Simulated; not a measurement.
# Nb_Ga (−1) in a 54-atom cell of GaN (F-43m), part 2 of 2

One charge state (−1) of a substitutional impurity in GaN (F-43m), run in a cell of 54 host atoms with 1 Ga taken out and 1 Nb put in.

Plane-wave PAW DFT, r2SCAN; relaxation and single points of a defect supercell at fixed charge in a uniform background.

So far: The structure; Relaxation, r2SCAN.

### 3. Single point on the relaxed structure

Level of this step: plane-wave PAW DFT, r2SCAN; single point of a charged defect supercell on the structure relaxed with r2SCAN; PAW set soft_1.

This run also reports how far each state near the gap is spread, and the spin density at the nuclei.

Contents of qm1_M3.point/input.yaml:

```yaml
crystal:
  checkpoint: "../qm1_M3.relax.run"
  host: checkpoint
total_charge: -1
basis:
  ecutwfc: 500
  xc_grid: 2
hamiltonian:
  xc: r2scan
  pseudopotentials: { kind: paw, paw: { folder: soft_1 } }
kpoints:
  mp_grid: { grid: [2, 2, 2], shift: [0.5, 0.5, 0.5] }
magnetization:
  spin_polarized: true
  initial_magnetization: 3
  spin_locking: { lock_magnetization: hard }
scf:
  occupations: { method: fixed }
  max_iter: 80
output:
  forces: true
  eigenvalues: true
  charged_corrections:
    epsilon: 6.0
    static_epsilon: 10.56
    defect_position: [0.333333, 0.666667, 0.666667]
  eigenstates: { localisation: true }
  populations: true
  efg: {}
checkpoint:
  read: "../qm1_M3.relax.run"
  write: "../qm1_M3.point.run"
  compress: false
  write_wavefunctions: false
  write_every: 100000
```

Run with:

```
> dft run input.yaml --threads 4 --pin off --max-ram 15073MiB --backend cpu --events-out ev --progress --plain --runs-dir out
```

Numbers of over 12 decimals in the logs are rounded to 6 here.

Log:

```text
[...]
crystal.checkpoint: the structure is that of <dir>, a `relax` run, at its step 5: its result, under r2scan at a charge of -1 e; 54 atoms read, 1 with a starting moment; crystal.structure_sha256 for this input is
Nb: output.efg is read without spin–orbit coupling, which moves field gradients at and beside such atoms by some per cent and up to a factor of two; PAW files take it under magnetization.noncollinear and magnetization.spin_orbit
[...]
Crystal: 54 atoms, lattice volume = 614.353 Å³
Basis set: ecut = 500 eV, 15593 PW (Γ), exchange–correlation on 144×144×144 points (8 copies of the dense FFT grid, shifted against one another)
Bands: 299, of which v1, the nominal top of the filled ones, is band 244 counted from 1 (243 counted from 0)
Symmetry: 1 space group operations
[...]
k-points: 4 of 8 (time reversal used)
[...]
Stability of the state it starts from, as read at its close in the collinear treatment: not read, because the mixer in use, unlike msr1, does not test its closes by its own steps (another_mixer); its run was given moments
Starting moments: Σ|m| = 3 μB on 1 of 54 sites; this step starts from the density that it was given
[...]
SCF iter   1: F=—  HF=-113520.240299 eV  |F-HF|=—  |Δ(HF+E_count)|=         —  Δρ=1.51e-6 (↑1.50e-6 ↓1.51e-6)  dr2=2.64e-8  dr2_τ=3.75e-10  dr2_m=1.78e-11  M=3.000 μB ∫|m|=3.125 μB  β_m=1.20  ethr=1.71e-11  ⟨swp⟩=3.0  Hψ=5884  notcnv=0
[...]
SCF iter   2: F=-113520.240299 eV  HF=-113520.240299 eV  |F-HF|=1.54e-8  |Δ(HF+E_count)|=   1.27e-8  Δρ=1.12e-6 (↑1.12e-6 ↓1.12e-6)  dr2=1.59e-8  dr2_τ=2.11e-10  dr2_m=1.42e-12  M=3.000 μB ∫|m|=3.125 μB  ethr=5.41e-12  ⟨swp⟩=2.2  Hψ=4374  notcnv=0
SCF 1 converged in 2 iterations: F = -113520.240299 eV  dr2 = 1.59e-8
[...]
this state was not tested for a lower state beside it, because the mixer in use, unlike msr1, does not test its closes by its own steps (another_mixer; see scf.mixing.algorithm and scf.lower_state_search)
SCF converged after 2 iterations
Magnetization: 3.0000 μB (245.0000 up, 242.0000 down)
Absolute magnetization: 3.1169 μB (∫|ρ↑−ρ↓|, with the PAW one-centre terms)
[...]
Per-site moments (μB) at R_I (Å): [(0.00229076, 0.803122), (0.00708456, 0.803584), (0.00201654, 0.802927), [... 51 left out ...]
Free energy (F): -113520.240299 eV
[...]
Internal energy: -113520.240299 eV  (E = F + TS)
E sigma→0 (E₀):  -113520.240299 eV
Fermi energy:    12.897878 (↑ 13.253992, ↓ 9.522629) eV
[...]
--- Forces (eV/Å), atoms counted from 1 ---
  atom   1  Ga    -0.00275912     0.00340283    -0.00416741
  atom   2  N      0.00276123    -0.00205646    -0.00359331
  [... 2 atoms left out ...]
  atom   5  Ga    -0.00207377     0.00316735     0.00194358
  [... 7 atoms left out ...]
  atom  13  Ga     0.00961821    -0.00597743    -0.01344977
  [... 4 atoms left out ...]
  atom  18  N     -0.00774773     0.00992276     0.00883070
  [... 4 atoms left out ...]
  atom  23  Ga    -0.00440615     0.00279317     0.00559447
  [... 1 atom left out ...]
  atom  25  Ga    -0.00996438     0.00635651    -0.01050219
  [... 4 atoms left out ...]
  atom  30  N      0.01036631    -0.00464408     0.00482961
  atom  31  Ga     0.00763827     0.00529551     0.00985211
  [... 2 atoms left out ...]
  atom  34  N      0.00397166    -0.00019725    -0.00033764
  atom  35  Nb     0.00583365     0.00192465     0.00164044
  atom  36  N     -0.01340188    -0.01087388    -0.01215247
  [... 18 atoms left out ...]
  max |Σ_I F_I| component: 6.57e-3 eV/Å
--- PAW observables at the nuclei: V_zz in 10²¹ V/m², potentials from the cell's mean, atoms counted from 1 ---
  [... 8 lines on atoms farther from the defect left out ...]
  atom   5  Ga V_zz =    +1.461301   η = 0.8946   by run symmetry: allowed
            electrostatic potential = -4135.556589 V   contact ρ = 191345.793627 e/Å³   contact ρ_s (e/Å³): all electrons +1.111260, valence +1.085165
  [... 14 lines on atoms farther from the defect left out ...]
  atom  13  Ga V_zz =    +1.432537   η = 0.9570   by run symmetry: allowed
[...]
atom  18  N  V_zz =    -3.225784   η = 0.0462   by run symmetry: allowed
[...]
atom  23  Ga V_zz =    -1.491823   η = 0.8089   by run symmetry: allowed
[...]
atom  25  Ga V_zz =    +1.420865   η = 0.9757   by run symmetry: allowed
[...]
atom  30  N  V_zz =    -3.245463   η = 0.0472   by run symmetry: allowed
[...]
atom  31  Ga V_zz =    -1.507645   η = 0.7594   by run symmetry: allowed
[...]
atom  34  N  V_zz =    -3.231169   η = 0.0432   by run symmetry: allowed
[...]
atom  35  Nb V_zz =    +1.450223   η = 0.0973   by run symmetry: allowed
[...]
atom  36  N  V_zz =    -3.372750   η = 0.0034   by run symmetry: allowed
[...]
--- Charged-cell corrections in eV (Makov–Payne, q = -1.000 e, ε = 6.000 of the electrons, 10.560 with the ions) ---
[...]
E_corr1          = +0.407697  (monopole, q²α_M/2εL)
  F Makov-Payne    = n/a  (the rows are of the electrons' constant alone; dft place-levels tells what screens the charge)
[...]
--- Band table (eV; the first three rows and the last of 8) ---
[...]
[... further k-points left out ...]
--- Löwdin populations: 54 sites ---
  site symbol       q [e]    m [muB]
     0     Ga     12.1836     0.0140
     1      N      5.8148     0.0088
  [... 2 atoms left out ...]
     4     Ga     12.2081     0.0393
  [... 7 atoms left out ...]
    12     Ga     12.2087     0.0401
  [... 4 atoms left out ...]
    17      N      5.7790     0.0049
  [... 4 atoms left out ...]
    22     Ga     12.2072     0.0385
  [... 1 atom left out ...]
    24     Ga     12.2088     0.0401
  [... 4 atoms left out ...]
    29      N      5.7785     0.0045
    30     Ga     12.2078     0.0392
  [... 2 atoms left out ...]
    33      N      5.7791     0.0047
    34     Nb     12.1699     1.9858
    35      N      5.7737     0.0057
  [... 18 atoms left out ...]
  spilling = 0.001829 (of n_electrons = 487.000000)
```

Run time: 1.7 min. Hardware: 4 threads of Arm Neoverse V2, shared host; peak memory 4.8 GiB; 6.3 min of CPU time.

States next to the filling edge at the first k-point, on the run's own zero (eigenstates.tsv). The participation number counts the atoms that a state is spread over, of 54; bands count from 0.

```
spin  band  energy (eV)  occupation  participation  largest share on  share
down   236        8.888        1.00           31.2               N50   0.05
down   237        8.930        1.00           24.0               N36   0.13
down   238        9.118        1.00           34.1               N32   0.05
down   239        9.119        1.00           34.1               N24   0.05
down   240        9.522        1.00           33.6               N40   0.04
down   241        9.523        1.00           33.6                N2   0.04
down   242       12.542        0.00           52.6               N10   0.02
down   243       13.936        0.00           23.6              Nb35   0.16
down   244       14.108        0.00           22.8              Nb35   0.17
down   245       14.109        0.00           22.8              Nb35   0.17
down   246       14.355        0.00           50.3               N10   0.03
  up   239        9.084        1.00           34.8               N24   0.05
  up   240        9.496        1.00           33.0               N40   0.04
  up   241        9.497        1.00           33.0                N2   0.04
  up   242       12.441        1.00           52.9                N8   0.02
  up   243       12.488        1.00            2.5              Nb35   0.63
  up   244       12.489        1.00            2.5              Nb35   0.63
  up   245       13.644        0.00           13.9              Nb35   0.23
  up   246       13.794        0.00           11.4              Nb35   0.26
  up   247       13.803        0.00           11.4              Nb35   0.26
  up   248       14.275        0.00           51.2               N10   0.03
  up   249       14.502        0.00           36.0              Nb35   0.10
```

Under r2SCAN at the first k-point of a 2×2×2 shifted mesh, the highest filled state is spin up, spread over 2 of 54 atoms, and the lowest empty one, 0.05 eV above it, is spin down, spread over 53 of 54 atoms.

Löwdin populations of the atoms near the centre, and their excess over far atoms of the same element, which can also hold differences between inequivalent host sites (the log counts sites from 0):

```
atom  distance from the centre (Å)  electrons  excess
Nb35                          0.02     12.170       -
 N18                          2.08      5.779  -0.039
 N30                          2.09      5.779  -0.039
 N34                          2.09      5.779  -0.038
 N36                          2.10      5.774  -0.044
Ga13                          3.19     12.209   0.026
 Ga5                          3.19     12.208   0.025
Ga25                          3.19     12.209   0.026
```

The largest moments in the atoms' spheres: Nb35 0.95, N50 0.01, N42 0.01, N20 0.01, N32 0.01, N54 0.01 μB.

Isotropic hyperfine couplings from the contact spin densities (Fermi contact term with core polarisation, no dipolar part), the largest:

```
atom  isotope  distance from the centre (Å)  contact spin density (e/Å³)  A (MHz)
Nb35     93Nb                          0.02                        -3.31   -179.3
Ga29     69Ga                          3.21                         1.20     63.7
Ga33     69Ga                          3.21                         1.20     63.7
Ga17     69Ga                          3.20                         1.20     63.6
Ga23     69Ga                          3.20                         1.17     62.1
Ga53     69Ga                          3.20                         1.17     62.0
Ga31     69Ga                          3.19                         1.16     61.8
 Ga5     69Ga                          3.19                         1.11     59.1
Ga21     69Ga                          3.20                         1.11     59.0
Ga47     69Ga                          3.20                         1.11     59.0
```

From the caveats of place-levels on the r2SCAN run of this state at a 2×2×2 shifted mesh, each cut to its opening words:

- charge −1 (3 μB): a band-filling correction moves a carrier to the host's band edge, which changes its energy by -1.878 eV
- charge −1 (3 μB): its alignment with the host at atomic sites is doubtful: the mean over the far sites moves by +0.1040 eV from their farther parts to their nearer, more than [...]
- charge −1 (3 μB): flagged: stability check not made

### 4. Results

- charge: −1
- total moment: 3.00 μB, locked in the input
- energy gained in the first finished relaxation of this state as set up: 2.33 eV, from the randomly displaced start
- largest displacement from the ideal sites: 0.16 Å
- neighbours of Nb35: N 2.08, N 2.09, N 2.10, N 2.10, Ga 3.18, Ga 3.18, Ga 3.18, Ga 3.19, Ga 3.19, Ga 3.19, Ga 3.19, Ga 3.20, Ga 3.20, Ga 3.22 Å
- move of Nb35 off its site: 0.03 Å
- highest filled state at the first k-point: spin up, spread over 2 of 54 atoms
- lowest empty state at the first k-point: 0.05 eV above it, spin down, spread over 53 of 54 atoms

In words: At charge −1 the cell relaxes by 2.33 eV from its start (a figure that depends in part on that start) in its first finished relaxation; after the last one (r2SCAN) atoms stand up to 0.16 Å from the ideal sites; at the first k-point the highest filled state is spread over 2 of 54 atoms and the lowest empty one lies 0.05 eV above it. place-levels (r2SCAN) holds charge −1 at 3 μB (lowest) and 1 μB (0.09 eV over the lowest), and puts (0/−1) at 2.17 eV (with band filling) above the valence top, with a gap of 2.17 eV. The energy fell by 2.333 eV from the randomly displaced start; against the sites as typed, N36 ends farthest off, by 0.16 Å, once the mean shift is taken out. Against a neutral run at the same places, place-levels reads the difference in charge as narrow (0.95 Å where it is widest against the cell, wide from 1.35 Å); the carrier so read can be that of either run. Under r2SCAN at a 2×2×2 shifted mesh, the place-levels run that reads this state adds a band-filling term of -1.88 eV, which it does where it finds carriers beyond a band edge of the host. Keep in mind: r2SCAN makes the gap too small and tends to spread out bound carriers.

[Logs are printed without paths, hosts, clocks, repeated set-up lines and the standing remarks that a program may print on its own settings, such as how far it seeks lower states.]

[Hosts, paths, dates, database ids (printed as entryN), source tags and the programs' standing remarks are cut or masked in the printed files.]

[A defect's name tells the site on which it was built; relaxed atoms can leave that site.]

[For some hosts the program warned that the k-mesh of the response run may be too coarse for force constants and the static dielectric constant; such warnings are not shown here.]
